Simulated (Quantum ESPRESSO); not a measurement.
**Magnetic state of CrI2 from several starts**

Wanted: the moments of CrI2 and the energy of each order that was tried.

Program: Quantum ESPRESSO 7.5. Level of theory: PBEsol with U = 3.5 eV on Cr d (ortho-atomic projectors); plane waves with GBRV 1.5 PBEsol potentials, no spin-orbit coupling. Results are calculated unless marked as measured.

**1. Starting point**

Symmetry: C2/m, No. 12, monoclinic system. Conventional cell: a = 7.871 Å, b = 3.947 Å, c = 8.096 Å, α = 90.00°, β = 115.40°, γ = 90.00°. Nearest to Cr lie 6 I at 2.74 to 3.37 Å. Nearest to I lie 3 Cr at 2.74 to 3.37 Å. Farther neighbours and most contacts between anions are not listed.

The cell comes from Materials Project 2023-11-01, a database of computed structures, and need not be the stable phase.

**2. Run 1 (ferro +)**

The signs are those of the starting moments on the seeded atoms, the atoms that are given a moment.

Input file pw.in:

```
&CONTROL
  calculation = 'scf'
  prefix = 'pwscf'
  outdir = './tmp'
  pseudo_dir = './pseudo'
  disk_io = 'nowf'
/
&SYSTEM
  ibrav = 0
  nat = 3
  ntyp = 2
  ecutwfc = 40
  ecutrho = 280
  nbnd = 23
  occupations = 'smearing'
  smearing = 'fd'
  degauss = 0.00367493
  nspin = 2
  starting_magnetization(1) = 0.2143
  starting_magnetization(2) = 0
/
&ELECTRONS
  conv_thr = 6d-09
  electron_maxstep = 150
  mixing_beta = 0.3
/
ATOMIC_SPECIES
Cr     51.9961 cr_pbesol_v1.5.uspp.F.UPF
I     126.9045 i_pbesol_v1.uspp.F.UPF
CELL_PARAMETERS bohr
   7.4369264566   -3.7293423816    0.0000000000
   7.4369264566    3.7293423816    0.0000000000
  -6.5620645191    0.0000000000   13.8212603440
ATOMIC_POSITIONS crystal
Cr      0.0000000000    0.0000000000    0.0000000000
I       0.2763630000    0.2763630000    0.7767380000
I       0.7236370000    0.7236370000    0.2232620000
K_POINTS automatic
6 6 6 0 0 0
HUBBARD {ortho-atomic}
U Cr-3d 3.5000
```

The run is started by

```bash
> OMP_NUM_THREADS=1 mpirun -n 4 pw.x -nk 4 -in pw.in > pw.out
```

Output:

```text
Program PWSCF v.7.5 starts

     Message from routine setup:
     using ibrav=0 with symmetry is DISCOURAGED, use correct ibrav instead

     K-points division:     npool     =       4
     Subspace diagonalization in iterative solution of the eigenvalue problem:

     G-vector sticks info
     --------------------
     sticks:   dense  smooth     PW     G-vecs:    dense   smooth      PW
     Sum        1237     699    225                60647    26175    4593

     Using Slab Decomposition

     bravais-lattice index     =            0
     lattice parameter (alat)  =       8.3196  a.u.
     unit-cell volume          =     766.6610 (a.u.)^3
     number of atoms/cell      =            3
     number of atomic types    =            2
     number of electrons       =        28.00
     number of Kohn-Sham states=           23
     kinetic-energy cutoff     =      40.0000  Ry
     charge density cutoff     =     280.0000  Ry
     scf convergence threshold =      6.0E-09
     mixing beta               =       0.3000
     number of iterations used =            8  plain     mixing
     Exchange-correlation= SLA  PW   PSX  PSC
                           (   1   4  10   8   0   0   0)
     Hubbard projectors: ortho-atomic
     Hubbard parameters of DFT+U (Dudarev formulation) in eV:
     U(Cr-3d) =  3.5000

     Internal variables: lda_plus_u =T, lda_plus_u_kind = 0

     Internal variables: orbital_resolved =F, hub_pot_fix =F, apply_U = F

     celldm(1)=   8.319608  celldm(2)=   0.000000  celldm(3)=   0.000000
     celldm(4)=   0.000000  celldm(5)=   0.000000  celldm(6)=   0.000000

     crystal axes: (cart. coord. in units of alat)
               a(1) = (   0.893904  -0.448259   0.000000 )
               a(2) = (   0.893904   0.448259   0.000000 )
               a(3) = (  -0.788747   0.000000   1.661288 )

     reciprocal axes: (cart. coord. in units 2 pi/alat)
               b(1) = (  0.559344 -1.115426  0.265566 )
               b(2) = (  0.559344  1.115426  0.265566 )
               b(3) = ( -0.000000  0.000000  0.601943 )

     PseudoPot. # 1 for Cr read from file:
     cr_pbesol_v1.5.uspp.F.UPF
     Pseudo is Ultrasoft + core correction, Zval = 14.0
     Generated by new atomic code, or converted to UPF format
     Using radial grid of  857 points,  6 beta functions with:
                l(1) =   0
                l(2) =   0
                l(3) =   1
                l(4) =   1
                l(5) =   2
                l(6) =   2
     Q(r) pseudized with  8 coefficients,  rinner =    0.950   0.950   0.950
                                                       0.950   0.950

     PseudoPot. # 2 for I  read from file:
     i_pbesol_v1.uspp.F.UPF
     Pseudo is Ultrasoft + core correction, Zval =  7.0
     Generated by new atomic code, or converted to UPF format
     Using radial grid of  893 points,  6 beta functions with:
                l(1) =   0
                l(2) =   0
                l(3) =   1
                l(4) =   1
                l(5) =   2
                l(6) =   2
     Q(r) pseudized with  8 coefficients,  rinner =    1.500   1.500   1.500
                                                       1.500   1.500

     atomic species   valence    mass     pseudopotential
     Cr               14.00    51.99610     Cr( 1.00)
     I                 7.00   126.90450     I ( 1.00)

     Starting magnetic structure
     atomic species   magnetization
     Cr              0.214
     I               0.000

      4 Sym. Ops., with inversion, found

   Cartesian axes

     site n.     atom                  positions (alat units)
         1        Cr     tau(   1) = (   0.0000000   0.0000000   0.0000000  )
         2        I      tau(   2) = (  -0.1185660  -0.0000000   1.2903852  )
         3        I      tau(   3) = (   1.1176261   0.0000000   0.3709024  )

     number of k points=    68  Fermi-Dirac smearing, width (Ry)=  0.0037
                       cart. coord. in units 2pi/alat
        k(    1) = (   0.0000000   0.0000000   0.0000000), wk =   0.0046296
        k(    2) = (   0.0000000   0.0000000   0.1003238), wk =   0.0092593
        k(    3) = (   0.0000000   0.0000000   0.2006476), wk =   0.0092593
        k(    4) = (   0.0000000   0.0000000  -0.3009714), wk =   0.0046296
        k(    5) = (   0.0932241   0.1859043   0.0442610), wk =   0.0185185
        [... 63 further k-points ...]

     Dense  grid:    60647 G-vectors     FFT dimensions: (  45,  45,  81)

     Smooth grid:    26175 G-vectors     FFT dimensions: (  36,  36,  64)

     Check: negative core charge=   -0.000002
     Generating pointlists ...
     new r_m :   0.2571 (alat units)  2.1392 (a.u.) for type    1
     new r_m :   0.2571 (alat units)  2.1392 (a.u.) for type    2

     Initial potential from superposition of free atoms

     starting charge      26.9998, renormalised to      28.0000

     negative rho (up, down):  8.557E-04 5.526E-04

     STARTING HUBBARD OCCUPATIONS:

     =================== HUBBARD OCCUPATIONS ===================
     ------------------------ ATOM    1 ------------------------
     Tr[ns(  1)] (up, down, total) =   3.40000  0.00000  3.40000
     Atomic magnetic moment for atom   1 =   3.40000
     [... lines left out ...]
     Number of occupied Hubbard levels =    3.4000

     Atomic wfc used for Hubbard projectors are orthogonalized

     Starting wfcs are   18 randomized atomic wfcs +    5 random wfcs

     Self-consistent Calculation

     iteration #  1     ecut=    40.00 Ry     beta= 0.30
     Davidson diagonalization with overlap
     ethr =  1.00E-02,  avg # of iterations =  6.3

     =================== HUBBARD OCCUPATIONS ===================
     ------------------------ ATOM    1 ------------------------
     Tr[ns(  1)] (up, down, total) =   4.31263  0.24219  4.55482
     Atomic magnetic moment for atom   1 =   4.07044
     [... lines left out ...]
     Number of occupied Hubbard levels =    4.5548

     Threshold (ethr) on eigenvalues was too large:
     Diagonalizing with lowered threshold

     Davidson diagonalization with overlap
     ethr =  7.24E-04,  avg # of iterations =  1.7

     negative rho (up, down):  4.104E-04 9.305E-04

     total energy              =    -305.56608660 Ry
     estimated scf accuracy    <       0.21745597 Ry

     total magnetization       =     4.00 Bohr mag/cell
     absolute magnetization    =     4.39 Bohr mag/cell

     iteration #  2     ecut=    40.00 Ry     beta= 0.30
     Davidson diagonalization with overlap
     ethr =  7.77E-04,  avg # of iterations =  2.3

     negative rho (up, down):  2.208E-05 1.281E-03

     total energy              =    -305.60237828 Ry
     estimated scf accuracy    <       0.03914007 Ry

     total magnetization       =     4.00 Bohr mag/cell
     absolute magnetization    =     4.30 Bohr mag/cell

     iteration #  3     ecut=    40.00 Ry     beta= 0.30
     Davidson diagonalization with overlap
     ethr =  1.40E-04,  avg # of iterations =  3.0

     negative rho (up, down):  0.000E+00 1.832E-03

     total energy              =    -305.61150424 Ry
     estimated scf accuracy    <       0.01447997 Ry

     total magnetization       =     4.00 Bohr mag/cell
     absolute magnetization    =     4.39 Bohr mag/cell

     [... further iterations left out ...]

     iteration #  9     ecut=    40.00 Ry     beta= 0.30
     Davidson diagonalization with overlap
     ethr =  1.69E-08,  avg # of iterations =  2.5

     negative rho (up, down):  0.000E+00 4.451E-03

     total energy              =    -305.61816945 Ry
     estimated scf accuracy    <       0.00000017 Ry

     total magnetization       =     4.00 Bohr mag/cell
     absolute magnetization    =     4.45 Bohr mag/cell

     iteration # 10     ecut=    40.00 Ry     beta= 0.30
     Davidson diagonalization with overlap
     ethr =  6.03E-10,  avg # of iterations =  3.3

     negative rho (up, down):  0.000E+00 4.450E-03

     total energy              =    -305.61816980 Ry
     estimated scf accuracy    <       0.00000002 Ry

     total magnetization       =     4.00 Bohr mag/cell
     absolute magnetization    =     4.45 Bohr mag/cell

     iteration # 11     ecut=    40.00 Ry     beta= 0.30
     Davidson diagonalization with overlap
     ethr =  5.68E-11,  avg # of iterations =  2.7

     negative rho (up, down):  0.000E+00 4.449E-03

     total energy              =    -305.61816994 Ry
     estimated scf accuracy    <          8.3E-09 Ry

     total magnetization       =     4.00 Bohr mag/cell
     absolute magnetization    =     4.45 Bohr mag/cell

     iteration # 12     ecut=    40.00 Ry     beta= 0.30
     Davidson diagonalization with overlap
     ethr =  2.97E-11,  avg # of iterations =  2.0

     negative rho (up, down):  0.000E+00 4.449E-03

     Magnetic moment per site  (integrated on atomic sphere of radius R)
     atom   1 (R=0.257)  charge= 12.3910  magn=  3.7666
     atom   2 (R=0.257)  charge=  4.1796  magn= -0.0675
     atom   3 (R=0.257)  charge=  4.1796  magn= -0.0675

     End of self-consistent calculation

     =================== HUBBARD OCCUPATIONS ===================
     ------------------------ ATOM    1 ------------------------
     Tr[ns(  1)] (up, down, total) =   4.28622  0.21127  4.49748
     Atomic magnetic moment for atom   1 =   4.07495
     [... lines left out ...]
     Number of occupied Hubbard levels =    4.4975

     Number of k-points >= 100: set verbosity='high' to print the bands.

     the Fermi energy is     4.1822 ev

!    total energy              =    -305.61817007 Ry
     estimated scf accuracy    <          1.8E-09 Ry
     smearing contrib. (-TS)   =      -0.00000001 Ry
     internal energy E=F+TS    =    -305.61817006 Ry

     The total energy is F=E-TS. E is the sum of the following terms:
     one-electron contribution =    -187.11109187 Ry
     hartree contribution      =     100.63369381 Ry
     xc contribution           =    -118.17742468 Ry
     ewald contribution        =    -101.02754725 Ry
     Hubbard energy            =       0.06419994 Ry

     total magnetization       =     4.00 Bohr mag/cell
     absolute magnetization    =     4.45 Bohr mag/cell

     convergence has been achieved in  12 iterations

=------------------------------------------------------------------------------=
   JOB DONE.
=------------------------------------------------------------------------------=
```

Wall time 55 s (4 MPI ranks of Arm Neoverse V2, shared host); peak memory 0.71 GiB.

Spin moment in the atom's sphere by atom:

| atom | spin moment in the atom's sphere (μB) |
| --- | --- |
| Cr1 | 3.77 |
| I2 | -0.07 |
| I3 | -0.07 |

Numbers from this step:

| Item | Value |
| --- | --- |
| smearing term TS | 1.17e-7 eV |
| magnetization | 4 μB |
| absolute magnetization | 4.452 μB |
| final state | ferromagnetic |

(Part 1 of 3 ends here.)

[Logs and program files are shortened in this print: banners, set-up blocks, solver, clock and traceback lines can be left out without a mark of their own.]

[Logs are printed without paths, hosts, clocks, repeated set-up lines and the standing remarks that a program may print on its own settings, such as how far it seeks lower states.]

[Hosts, paths, dates, database ids (printed as entryN), source tags and the programs' standing remarks are cut or masked in the printed files.]

[Where a cell is said to come from a database of computed structures, the database is the Materials Project.]
